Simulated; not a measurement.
# Cu2S (Fm-3m): phonons and vibrational spectra, part 3 of 3

How does Cu2S (Fm-3m) vibrate, and is this structure a minimum?

DFT PBEsol, scalar-relativistic, plane waves, PAW; PAW set soft_1.

So far. Step 3 (Tight relaxation): The forces vanish by symmetry and the pressure is -0.006 GPa, within the tolerances set. The cell now holds 13.65 Å³/atom. Step 4 (Linear response at the zone centre): Before it was imposed, the acoustic sum rule was missed by 2.0e-5 eV/Å². Small misses are needed for a sound result but don't prove that mesh and cutoff are converged. The lowest optical mode is real, 81.4 cm⁻¹. The relaxed cell has a = 5.471 Å (conventional setting).

## Step 5: Response at finite wavevector (continued)

The partial phonon density of states has structure finer than the step of the table below, so its rows give means over 10 cm⁻¹, whole bins alone (the curve runs from -10 to 332 cm⁻¹). Peaks (cm⁻¹: height): Cu 39.4: 0.0584, 60.9: 0.0820, 95.3: 0.106, 129.6: 0.0688; S 39.4: 0.0103, 256.4: 0.0286, 299.3: 0.0502.

Phonopy on the run's constants, 17x17x17 mesh, Gaussian sigma 2.4 cm-1. Interpolated from a 4×4×4 q mesh. Partial phonon density of states against wavenumber; means over each step; values in 1/cm⁻¹/cell:

```tsv
wavenumber (cm⁻¹)	Cu	S
0	5.2e-5	1.4e-5
10	5.4e-4	1.2e-4
20	0.00357	6.6e-4
30	0.0261	0.00479
40	0.0528	0.00917
50	0.0388	0.00577
60	0.0630	0.00449
70	0.0516	0.00239
80	0.0468	0.00163
90	0.0824	0.00308
100	0.0822	0.00321
110	0.0311	8.7e-4
120	0.0230	4.6e-4
130	0.0544	9.3e-4
140	0.00929	0.00100
150	6.4e-4	0.00156
160	8.2e-4	0.00239
170	7.7e-4	0.00286
180	9.3e-4	0.00381
190	0.00130	0.00606
200	0.00189	0.00933
210	0.00268	0.0135
220	0.00298	0.0163
230	0.00301	0.0171
240	0.00336	0.0206
250	0.00355	0.0225
260	0.00383	0.0255
270	0.00255	0.0218
280	0.00169	0.0195
290	0.00144	0.0221
300	0.00225	0.0427
310	7.1e-4	0.0137
320	1.2e-5	2.4e-4
```

Harmonic thermodynamic functions per atom, from the density of states. Interpolated from a 4×4×4 q mesh. Thermodynamic functions, by row:

```tsv
T (K)	F_vib (meV/atom)	S (J/mol-atom/K)	C_V (J/mol-atom/K)
0	25.63	0	0
50	24.23	7.636	11.26
100	17.55	17.76	17.86
200	-8.77	31.91	22.45
300	-46.99	41.31	23.75
400	-93.55	48.22	24.25
500	-146.4	53.66	24.49
600	-204.4	58.14	24.63
700	-266.7	61.94	24.71
800	-332.7	65.24	24.76
900	-401.8	68.16	24.8
1000	-473.9	70.78	24.83
```

Harmonic mean-square displacement, third of the trace. Interpolated from a 4×4×4 q mesh. Mean square displacements, by row:

```tsv
T (K)	Cu1 U_eq (Å²)	Cu2 U_eq (Å²)	S3 U_eq (Å²)
0	0.0037	0.0037	0.00316
100	0.0098	0.0098	0.00657
300	0.02777	0.02777	0.01691
600	0.05522	0.05522	0.03321
```

Symmetry leaves 8 wavevectors to solve. The lowest mode among them, the acoustic zeros apart, lies at q = (0, 0, -0.5) and is real, 24.7 cm⁻¹.

## Step 6: Isotope substitution, element Cu, natural mass 63.546 amu

An isotope changes the mass and not the force constants, so no new electronic calculation is needed; the shifts show which modes move this element.

The same force constants with the mass of Cu changed from 63.546 to 64.928 u (phonopy, no LO-TO term). Both lists are sorted by frequency; levels can cross, so a row need not hold one and the same mode. Modes under 3 cm⁻¹ are left out. Isotope shifts, by row:

```tsv
q	rank	natural mass (cm⁻¹)	changed mass (cm⁻¹)
0 0 0	4	81.42	81.24
0 0 0	5	81.42	81.24
0 0 0	6	81.42	81.24
0 0 0	7	121.8	120.5
0 0 0	8	121.8	120.5
0 0 0	9	121.8	120.5
0 0 0.25	1	28.65	28.39
0 0 0.25	2	28.65	28.39
0 0 0.25	3	94.07	93.12
0 0 0.25	4	103	101.9
0 0 0.25	5	107.6	106.5
0 0 0.25	6	107.6	106.5
0 0 0.25	7	174.4	174
0 0 0.25	8	174.4	174
0 0 0.25	9	263.5	263.3
0 0 -0.5	1	24.72	24.5
0 0 -0.5	2	24.72	24.5
0 0 -0.5	3	63.05	62.41
0 0 -0.5	4	102.9	101.8
0 0 -0.5	5	102.9	101.8
0 0 -0.5	6	130.9	129.5
0 0 -0.5	7	205.7	205.2
0 0 -0.5	8	205.7	205.2
0 0 -0.5	9	312.6	312.4
0 0.25 0.25	1	42.32	41.93
0 0.25 0.25	2	42.32	41.93
0 0.25 0.25	3	93.84	92.9
0 0.25 0.25	4	93.84	92.9
0 0.25 0.25	5	99.81	98.74
0 0.25 0.25	6	107.8	106.7
0 0.25 0.25	7	219.8	219.3
0 0.25 0.25	8	219.8	219.3
0 0.25 0.25	9	259.5	259.4
```

A mode of this element alone would shift by -1.07 %. The highest zone-centre frequency without the field goes from 121.8 to 120.5 cm⁻¹ (-1.1 %). The product of the frequency ratios over all optical modes at Γ is 0.962; the product rule, (m/m′)^(3k/2) (M′/M)^(3/2) with k = 2 such atoms and M the mass of the cell, gives 0.962.

## Step 7: Isotope substitution, element S, natural mass 32.06 amu

The same for S, from 32.06 to 33.97 u.

The same force constants with the mass of S changed from 32.060 to 33.968 u (phonopy, no LO-TO term). Both lists are sorted by frequency; levels can cross, so a row need not hold one and the same mode. Modes under 3 cm⁻¹ are left out. Isotope shifts, by row:

```tsv
q	rank	natural mass (cm⁻¹)	changed mass (cm⁻¹)
0 0 0	4	81.42	79.57
0 0 0	5	81.42	79.57
0 0 0	6	81.42	79.57
0 0 0	7	121.8	121.8
0 0 0	8	121.8	121.8
0 0 0	9	121.8	121.8
0 0 0.25	1	28.65	28.52
0 0 0.25	2	28.65	28.52
0 0 0.25	3	94.07	93.9
0 0 0.25	4	103	102.9
0 0 0.25	5	107.6	107.4
0 0 0.25	6	107.6	107.4
0 0 0.25	7	174.4	170.5
0 0 0.25	8	174.4	170.5
0 0 0.25	9	263.5	256.6
0 0 -0.5	1	24.72	24.59
0 0 -0.5	2	24.72	24.59
0 0 -0.5	3	63.05	62.96
0 0 -0.5	4	102.9	102.9
0 0 -0.5	5	102.9	102.9
0 0 -0.5	6	130.9	130.9
0 0 -0.5	7	205.7	200.9
0 0 -0.5	8	205.7	200.9
0 0 -0.5	9	312.6	304.1
0 0.25 0.25	1	42.32	42.16
0 0.25 0.25	2	42.32	42.16
0 0.25 0.25	3	93.84	93.66
0 0.25 0.25	4	93.84	93.66
0 0.25 0.25	5	99.81	99.81
0 0.25 0.25	6	107.8	107.6
0 0.25 0.25	7	219.8	214.8
0 0.25 0.25	8	219.8	214.8
0 0.25 0.25	9	259.5	252.4
```

A mode of this element alone would shift by -2.85 %. The highest zone-centre frequency without the field goes from 121.8 to 121.8 cm⁻¹ (+0.0 %). The product of the frequency ratios over all optical modes at Γ is 0.933; the product rule, (m/m′)^(3k/2) (M′/M)^(3/2) with k = 1 such atoms and M the mass of the cell, gives 0.933.

## Step 8: Results

| Item | Value |
| --- | --- |
| space group after relaxation (within 0.01 Å) | Fm-3m |
| volume per atom | 13.6 Å³ |
| electronic character | no gap on this mesh |
| highest optical mode at the zone centre (no LO-TO term) | 122 cm⁻¹ |
| lowest optical zone-centre mode | 81.4 cm⁻¹ |
| lowest mode on the q mesh (acoustic modes at Γ apart) | 24.7 cm⁻¹ |
| highest frequency on the path or at a solved wavevector | 313 cm⁻¹ |
| zero-point energy per atom | 25.6 meV |
| heat capacity at 300 K | 23.7 J/(mol atoms K) |
| vibrational entropy at 300 K | 41.3 J/(mol atoms K) |
| Debye temperature (second moment) | 304 K |
| imaginary modes on the 4×4×4 q mesh | none |

**Reading.** The structure is a minimum as far as tested: no mode is imaginary at the 8 irreducible wavevectors of the 4×4×4 mesh, and the softest away from the acoustic zeros lies at 25 cm⁻¹. The optical modes at Γ span 81 to 122 cm⁻¹. The highest mode in this list at Γ, 121.8 cm⁻¹, is mostly motion of Cu (100 % of the kinetic energy). With no gap, or one that is small against the smearing, the frequencies hang on the k mesh and the smearing, most of all near Kohn anomalies. The PAW files were made for PBE and serve the other functionals too. A phonon run warned that its eigensolver left some bands unconverged in a pass. These are harmonic frequencies at zero temperature: anharmonic shifts, linewidths and thermal expansion are left out.

Run time: 31 min on 4 threads of Arm Neoverse V2, shared host (DFPT phonons, PBEsol, Cu2S, 3 atoms, k-mesh 16×16×16, cutoff 420 eV, q-mesh 4×4×4).

[Logs are printed without paths, hosts, clocks, repeated set-up lines and the standing remarks that a program may print on its own settings, such as how far it seeks lower states.]

[Hosts, paths, dates, database ids (printed as entryN), source tags and the programs' standing remarks are cut or masked in the printed files.]
